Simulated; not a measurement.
# SiO2 (P3_121): Ti_Si, q = −1, part 2 of 2

One charge state (−1) of a substitutional impurity in SiO2 (P3_121), run in a cell of 72 host atoms with 1 Si taken out and 1 Ti put in.

Plane-wave PAW DFT, r2SCAN; relaxation and single points of a defect supercell at fixed charge in a uniform background.

So far: Set-up; Relaxing the atoms, r2SCAN.

## (3) Levels and charges at this geometry

Level of this step: plane-wave PAW DFT, r2SCAN; single point of a charged defect supercell on the structure relaxed with r2SCAN; PAW set soft_1.

Defect states can disperse in a cell of this size, so the energy is taken again at a 2×2×2 shifted mesh, on the relaxed structure. This run also reports how far each state near the gap is spread, and the spin density at the nuclei.

The sampling is now a 2×2×2 shifted mesh.

qm1_M1.point/input.yaml

```yaml
crystal:
  checkpoint: "../qm1_M1.relax.run"
  host: checkpoint
total_charge: -1
basis:
  ecutwfc: 500
  xc_grid: 2
hamiltonian:
  xc: r2scan
  pseudopotentials: { kind: paw, paw: { folder: soft_1 } }
kpoints:
  mp_grid: { grid: [2, 2, 2], shift: [0.5, 0.5, 0.5] }
magnetization:
  spin_polarized: true
  initial_magnetization: 1
  spin_locking: { lock_magnetization: hard }
scf:
  occupations: { method: fermi_dirac, width: 0.01 }
  max_iter: 60
output:
  forces: true
  eigenvalues: true
  charged_corrections:
    epsilon: [2.49, 2.49, 2.52]
    static_epsilon: [4.64, 4.64, 4.86]
    defect_position: [0.265514, 0.265514, 0.5]
  eigenstates: { localisation: true }
  populations: true
  efg: {}
  band_densities: [{ bands: [v1, v1] }, { bands: [c1, c1] }]
  write_density: true
  write_potential: true
  volumetric_format: npy
  elf: true
checkpoint:
  read: "../qm1_M1.relax.run"
  write: "../qm1_M1.point.run"
  compress: false
  write_wavefunctions: false
  write_every: 100000
```

The run is started by

```bash
$ dft run input.yaml --threads 8 --pin off --max-ram 22609MiB --backend cpu --events-out ev --progress --plain --runs-dir out
```

Numbers of over 12 decimals in the logs are rounded to 6 here.

Output:

```text
[...]
crystal.checkpoint: the structure is that of <dir>, a `relax` run, at its step 8: its result, under r2scan at a charge of -1 e; 72 atoms read, 0 with a starting moment; crystal.structure_sha256 for this input is
[...]
Crystal: 72 atoms, lattice volume = 908.797 Å³
Basis set: ecut = 500 eV, 23025 PW (Γ), exchange–correlation on 144×144×160 points (8 copies of the dense FFT grid, shifted against one another)
Bands: 269, of which v1, the nominal top of the filled ones, is band 197 counted from 1 (196 counted from 0)
Symmetry: 1 space group operations
[...]
k-points: 4 of 8 (time reversal used)
[...]
Stability of the state it starts from, as read at its close in the collinear treatment: not read, because the mixer in use, unlike msr1, does not test its closes by its own steps (another_mixer); its run was given moments
Starting moments: Σ|m| = 1 μB on 72 of 72 sites; this step starts from the density that it was given
[...]
SCF iter   5: F=-44580.446028 eV  HF=-44580.446028 eV  |F-HF|=8.93e-9  |Δ(HF+E_count)|=   4.82e-8  Δρ=1.20e-6 (↑1.20e-6 ↓1.19e-6)  dr2=5.01e-8  dr2_τ=4.19e-10  dr2_m=4.01e-10  M=1.000 μB ∫|m|=1.089 μB  ethr=2.54e-11  ⟨swp⟩=12.0  Hψ=14246  notcnv=0
SCF 1 converged in 5 iterations: F = -44580.446028 eV  dr2 = 5.01e-8
[...]
this state was not tested for a lower state beside it, because the mixer in use, unlike msr1, does not test its closes by its own steps (another_mixer; see scf.mixing.algorithm and scf.lower_state_search)
SCF converged after 5 iterations
Magnetization: 1.0000 μB (197.0000 up, 196.0000 down)
Absolute magnetization: 1.0830 μB (∫|ρ↑−ρ↓|, with the PAW one-centre terms)
[...]
Per-site moments (μB) at R_I (Å): [(5.31969621258009e-6, 0.665451), (0.00090296, 0.650042), (5.760862789541206e-5, 0.664183), [... 69 left out ...]
Free energy (F): -44580.446028 eV
[...]
Internal energy: -44580.446028 eV  (E = F + TS)
E sigma→0 (E₀):  -44580.446028 eV
Fermi energy:    8.178802 (↑ 8.178802, ↓ 5.880503) eV
[...]
--- Forces (eV/Å), atoms counted from 1 ---
  atom   1  Si    -0.00471932    -0.00490735     0.00108943
  atom   2  Si    -0.00197648    -0.00618348    -0.00121951
  [... 1 atom left out ...]
  atom   4  O      0.00304204    -0.00149501     0.00358575
  [... 4 atoms left out ...]
  atom   9  O     -0.00619460    -0.00834805    -0.00892636
  atom  10  Ti     0.00779506     0.01656988     0.00134635
  [... 1 atom left out ...]
  atom  12  Si    -0.00784047    -0.00577971    -0.00065473
  [... 1 atom left out ...]
  atom  14  O     -0.00044616    -0.01092726     0.00701169
  [... 1 atom left out ...]
  atom  16  O     -0.00179830     0.00396859    -0.00471568
  [... 13 atoms left out ...]
  atom  30  Si    -0.00409336     0.00478564     0.00156204
  [... 7 atoms left out ...]
  atom  38  Si     0.00656308     0.00169511    -0.00054064
  [... 6 atoms left out ...]
  atom  45  O      0.00090663     0.00064458     0.00154160
  [... 27 atoms left out ...]
  max |Σ_I F_I| component: 1.15e-3 eV/Å
--- PAW observables at the nuclei: V_zz in 10²¹ V/m², potentials from the cell's mean, atoms counted from 1 ---
  [... 2 lines on atoms farther from the defect left out ...]
  atom   2  Si V_zz =    -2.814512   η = 0.1372   by run symmetry: allowed
            electrostatic potential = -1354.866027 V   contact ρ = 12845.874847 e/Å³   contact ρ_s (e/Å³): all electrons +0.051408, valence +0.051603
  [... 2 lines on atoms farther from the defect left out ...]
  atom   4  O  V_zz =    +4.671435   η = 0.5354   by run symmetry: allowed
[...]
atom   9  O  V_zz =    +4.480894   η = 0.0234   by run symmetry: allowed
[...]
atom  10  Ti V_zz =    +7.899245   η = 0.4553   by run symmetry: allowed
[...]
atom  12  Si V_zz =    -2.811988   η = 0.1371   by run symmetry: allowed
[...]
atom  14  O  V_zz =    +4.478043   η = 0.0233   by run symmetry: allowed
[...]
atom  16  O  V_zz =    +4.670998   η = 0.5357   by run symmetry: allowed
[...]
atom  30  Si V_zz =    -2.613359   η = 0.5039   by run symmetry: allowed
[...]
atom  38  Si V_zz =    -2.615157   η = 0.5022   by run symmetry: allowed
[...]
atom  45  O  V_zz =    +8.771916   η = 0.1780   by run symmetry: allowed
[...]
F Makov-Payne    = n/a  (the rows are of the electrons' constant alone; dft place-levels tells what screens the charge)
[...]
--- Band table (eV; the first three rows and the last of 8) ---
[...]
[... further k-points left out ...]
--- Löwdin populations: 72 sites ---
  site symbol       q [e]    m [muB]
     0     Si      2.2037     0.0001
     1     Si      2.2536     0.0042
  [... 1 atom left out ...]
     3      O      6.8210     0.0052
  [... 4 atoms left out ...]
     8      O      6.8163     0.0026
     9     Ti     10.6115     0.9521
  [... 1 atom left out ...]
    11     Si      2.2536     0.0042
  [... 1 atom left out ...]
    13      O      6.8163     0.0025
  [... 1 atom left out ...]
    15      O      6.8210     0.0051
  [... 13 atoms left out ...]
    29     Si      2.2534     0.0035
  [... 7 atoms left out ...]
    37     Si      2.2534     0.0035
  [... 6 atoms left out ...]
    44      O      6.7985     0.0003
  [... 27 atoms left out ...]
  spilling = 0.013150 (of n_electrons = 393.000000)
--- Band densities, each state counted as filled ---
  window                                       electrons  max residual (eV)  cut levels
  bands: [v1, v1]                    1.000000 + 1.000000             2.4e-4           0
  bands: [c1, c1]                    1.000000 + 1.000000             2.4e-4           0
```

Elapsed: 2.5 min, on 8 threads of Arm Neoverse V2, shared host; peak memory 10 GiB.

Reading the cycles: dr2 is the Hartree energy of the density residual (eV), the measure of convergence; HF is the Harris–Foulkes estimate of the energy, which meets the free energy F at convergence.

Under r2SCAN at a 2×2×2 shifted mesh the largest force component on this structure is 0.02 eV/Å.

States next to the filling edge at the first k-point, on the run's own zero (eigenstates.tsv). The participation number counts the atoms that a state is spread over, of 72; bands count from 0.

```csv
spin,band,energy (eV),occupation,participation,largest share on,share
down,190,2.150,1.00,11.9,O4,0.19
down,191,2.210,1.00,11.0,O9,0.19
down,192,2.273,1.00,8.5,O16,0.24
down,193,2.430,1.00,6.9,O14,0.26
down,194,2.448,1.00,8.2,O9,0.23
down,195,2.645,1.00,5.8,O4,0.27
down,196,9.276,0.00,1.6,Ti10,0.78
down,197,9.543,0.00,65.3,O61,0.02
down,198,9.972,0.00,2.3,Ti10,0.66
down,199,10.218,0.00,8.5,Ti10,0.33
down,200,10.242,0.00,3.0,Ti10,0.57
up,191,2.186,1.00,11.7,O9,0.19
up,192,2.215,1.00,11.2,O16,0.19
up,193,2.408,1.00,7.8,O14,0.24
up,194,2.434,1.00,8.3,O9,0.22
up,195,2.627,1.00,6.4,O4,0.24
up,196,7.773,1.00,1.6,Ti10,0.79
up,197,8.585,0.00,1.6,Ti10,0.78
up,198,9.428,0.00,2.0,Ti10,0.70
up,199,9.533,0.00,59.6,Ti10,0.05
up,200,9.772,0.00,2.2,Ti10,0.66
up,201,10.162,0.00,2.5,Ti10,0.62
```

Under r2SCAN at the first k-point of a 2×2×2 shifted mesh, the highest filled state is spin up, spread over 2 of 72 atoms, and the lowest empty one, 0.81 eV above it, is spin up, spread over 2 of 72 atoms.

Löwdin populations of the atoms near the centre, and their excess over far atoms of the same element, which can also hold differences between inequivalent host sites (the log counts sites from 0):

```csv
atom,distance from the centre (Å),electrons,excess
Ti10,0.17,10.612,-
O16,1.81,6.821,0.025
O4,1.81,6.821,0.025
O14,1.99,6.816,0.021
O9,1.99,6.816,0.021
Si2,3.08,2.254,0.047
Si12,3.08,2.254,0.047
Si30,3.20,2.253,0.047
```

The largest moments in the atoms' spheres: Ti10 0.67, O4 0.00, O16 0.00, O9 0.00, O14 0.00, Si38 0.00 μB.

Contact couplings A = (2/3) μ0 ge μB gN μN ρs / (2S h), for each element's most abundant magnetic isotope:

```csv
atom,isotope,distance from the centre (Å),contact spin density (e/Å³),A (MHz)
Ti10,47Ti,0.17,-0.659,24.7
Si38,29Si,3.22,0.148,-19.6
Si30,29Si,3.20,0.148,-19.4
Si2,29Si,3.08,0.0514,-6.8
Si12,29Si,3.08,0.0507,-6.7
O16,17O,1.81,-0.0253,2.3
O4,17O,1.81,-0.0252,2.3
O8,17O,3.55,0.0136,-1.2
O15,17O,3.53,0.0135,-1.2
O44,17O,4.26,0.0108,-1.0
```

Spin density in the ac plane at fractional y = 0.266, through the centre, with atoms of Si and O and Ti within 0.45 Å of it.

Ten even steps from '_' (-0.01 e/Å³) to '@' (0.76 e/Å³), each cell a mean:
```
________________________________________________________
________________________________________________________
________________________________________________________
________________________________________________________
________________________________________________________
________________________________________________________
________________________________________________________
________________________________________________________
________________________________________________________
______________..________________________________________
____________..++--______________________________________
____________--%%**______________________________________
____________..**@@--____________________________________
______________::++::____________________________________
________________________________________________________
________________________________________________________
________________________________________________________
________________________________________________________
________________________________________________________
________________________________________________________
________________________________________________________
________________________________________________________
________________________________________________________
________________________________________________________
```
Columns run along a (9.8 Å), rows up along c (10.8 Å). Atoms in or near the plane, at fractional coordinates: Si at (0.27, 0.00), Si at (0.00, 0.32), O at (0.48, 0.45), Ti at (0.28, 0.50), Si at (0.01, 0.83), O at (0.14, 0.89), O at (0.43, 0.94), Si at (0.77, 0.00), Si at (0.52, 0.33), O at (0.94, 0.44), Si at (0.78, 0.49), Si at (0.50, 0.83), O at (0.93, 0.94).

ELF in the ac plane at fractional y = 0.266, through the centre, with atoms of Si and O and Ti within 0.45 Å of it. It is the smooth field of the valence electrons, not physical close to the nuclei.

Ten even steps from '_' (0.01) to '@' (0.83), each cell a mean:
```
**..::++##%%++::::%%@@@@@@@@**....==**##==::::%%@@%%@@@@
**::++%%@@@@@@++::%%@@##%%@@**::==%%@@@@@@==::%%@@####@@
==::##@@@@@@@@++..++%%@@@@@@==::##@@@@@@@@++..++%%@@@@@@
::::++@@@@@@%%==__..++****==....++%%@@@@%%==__..==****==
::::::--++++==..______....::----::--==++==..______......
**##++::________________::**%%%%**--________________::==
##%%**::____..::::..____--##@@@@%%++..______________::++
****==..__..==++**--____::**%%%%##--______....______..==
----..____..--++++==..____::====--________..::::______..
____________..::::..____________________..::----..______
..__________==####==__..==++--..______..::::::....::----
**::______--%%%%%%##::**@@@@%%++..__......::::::**%%@@@@
%%--__....::**%%@@**--%%@@%%@@##::..--++==::::**@@@@%%@@
%%--::++##++--==##--==%%%%%%@@##::--##@@@@**::**@@%%**@@
**::++%%@@@@%%==....--##@@@@%%==--##@@@@@@%%::::##@@@@@@
::..++@@@@@@@@##::__..--++==::..::##@@@@@@##::__--++**++
::::--**%%@@%%**..______....----::--++####++..____......
####--::::----..________..==##%%##--......__________::++
%%%%++::________________::++%%@@%%++..____________..--##
%%##++..______..::..____..++%%%%##==______....______--**
++==::______..--==--..____::++++--..____..::--::____..--
__________..::--++==..________________....----::..______
__________....::::::..::::..__________....::::....::::::
--____..::::..::::--##%%%%##--____........::::--##%%%%##
```
Columns run along a (9.8 Å), rows up along c (10.8 Å). Atoms in or near the plane, at fractional coordinates: Si at (0.27, 0.00), Si at (0.00, 0.32), O at (0.48, 0.45), Ti at (0.28, 0.50), Si at (0.01, 0.83), O at (0.14, 0.89), O at (0.43, 0.94), Si at (0.77, 0.00), Si at (0.52, 0.33), O at (0.94, 0.44), Si at (0.78, 0.49), Si at (0.50, 0.83), O at (0.93, 0.94).

Valence density in the ac plane at fractional y = 0.266, through the centre, with atoms of Si and O and Ti within 0.45 Å of it. It is the smooth field of the valence electrons, not physical close to the nuclei.

Values in units of 1e0 e/Å³, 13 rows by 16 columns, each cell a mean:
```
0.3 0.3 1.0 0.9 0.3 1.0 3.7 2.5 0.3 0.3 0.8 0.8 0.3 1.0 4.1 2.8
0.3 0.8 2.3 1.4 0.3 0.3 1.4 1.3 0.3 0.6 1.9 1.2 0.3 0.4 1.4 1.3
0.3 0.3 0.3 0.2 0.0 0.0 0.1 0.3 0.4 0.4 0.3 0.2 0.0 0.0 0.1 0.3
0.5 0.3 0.1 0.0 0.1 0.0 0.1 0.3 0.9 0.5 0.1 0.0 0.0 0.0 0.1 0.3
0.1 0.1 0.0 0.1 0.2 0.1 0.0 0.1 0.2 0.1 0.1 0.1 0.1 0.1 0.0 0.1
0.0 0.0 0.0 0.6 2.2 0.8 0.1 0.1 0.1 0.0 0.1 0.2 0.3 0.2 0.1 0.1
0.3 0.1 0.1 2.4 8.2 3.1 1.0 2.6 0.9 0.1 0.2 0.3 0.2 0.5 2.0 2.0
0.6 0.3 1.0 1.1 1.1 0.5 1.0 3.1 1.3 0.3 0.9 1.3 0.5 0.6 2.9 3.4
0.2 0.6 1.6 1.3 0.2 0.1 0.1 0.4 0.3 0.3 0.9 1.0 0.3 0.1 0.3 0.5
0.6 0.3 0.2 0.1 0.0 0.0 0.0 0.3 0.7 0.5 0.2 0.1 0.0 0.0 0.1 0.3
0.4 0.2 0.0 0.0 0.1 0.0 0.0 0.2 0.5 0.3 0.1 0.0 0.1 0.0 0.1 0.2
0.1 0.0 0.1 0.2 0.3 0.2 0.1 0.0 0.1 0.0 0.1 0.2 0.2 0.1 0.0 0.0
0.1 0.0 0.1 0.2 0.2 0.3 0.4 0.2 0.1 0.0 0.1 0.2 0.2 0.3 0.5 0.3
```
Columns run along a (9.8 Å), rows up along c (10.8 Å). Atoms in or near the plane, at fractional coordinates: Si at (0.27, 0.00), Si at (0.00, 0.32), O at (0.48, 0.45), Ti at (0.28, 0.50), Si at (0.01, 0.83), O at (0.14, 0.89), O at (0.43, 0.94), Si at (0.77, 0.00), Si at (0.52, 0.33), O at (0.94, 0.44), Si at (0.78, 0.49), Si at (0.50, 0.83), O at (0.93, 0.94).

From the caveats of place-levels on the r2SCAN run of this state at a 2×2×2 shifted mesh, each cut to its opening words:

- charge −1 (1 μB): its alignment with the host at atomic sites is doubtful: the mean over the far sites moves by -0.0506 eV from their farther parts to their nearer, more than [...]
- charge −1 (1 μB): its displacements don't fall off away from the defect: farther atoms stand 0.062 Å off the host's places
- charge −1 (1 μB): flagged: stability check not made

## (4) Results

* charge: −1
* total moment: 1.00 μB, locked in the input
* energy gained in the first finished relaxation of this state as set up: 8.42 eV, from the randomly displaced start
* largest displacement from the ideal sites: 0.45 Å
* neighbours of Ti10: O 1.89, O 1.89, O 1.90, O 1.90, Si 3.16, Si 3.16, Si 3.17, Si 3.17 Å
* correction by place-levels, image charge and alignment (r2SCAN): 0.28 eV
* move of Ti10 off its site: 0.17 Å
* highest filled state at the first k-point: spin up, spread over 2 of 72 atoms
* lowest empty state at the first k-point: 0.81 eV above it, spin up, spread over 2 of 72 atoms
* largest moment in an atom's sphere: 0.67 μB on Ti10
* largest contact hyperfine coupling: 25 MHz (47Ti, Ti10)

At charge −1 the cell relaxes by 8.42 eV from its start (a figure that depends in part on that start) in its first finished relaxation; after the last one (r2SCAN) atoms stand up to 0.45 Å from the ideal sites; at the first k-point the highest filled state is spread over 2 of 72 atoms and the lowest empty one lies 0.81 eV above it. place-levels (r2SCAN) holds charge −1 at 1 μB, and puts (0/−1) at 5.77 eV above the valence top, with a gap of 6.60 eV. The energy fell by 8.418 eV from the randomly displaced start; against the sites as typed, O14 ends farthest off, by 0.45 Å, once the mean shift is taken out. Against a neutral run at the same places, place-levels reads the difference in charge as narrow (0.93 Å where it is widest against the cell, wide from 1.88 Å); the carrier so read can be that of either run. What this leaves open: r2SCAN makes the gap too small and tends to spread out bound carriers.

[Logs are printed without paths, hosts, clocks, repeated set-up lines and the standing remarks that a program may print on its own settings, such as how far it seeks lower states.]

[Hosts, paths, dates, database ids (printed as entryN), source tags and the programs' standing remarks are cut or masked in the printed files.]

[A defect's name tells the site on which it was built; relaxed atoms can leave that site.]

[For some hosts the program warned that the k-mesh of the response run may be too coarse for force constants and the static dielectric constant; such warnings are not shown here.]
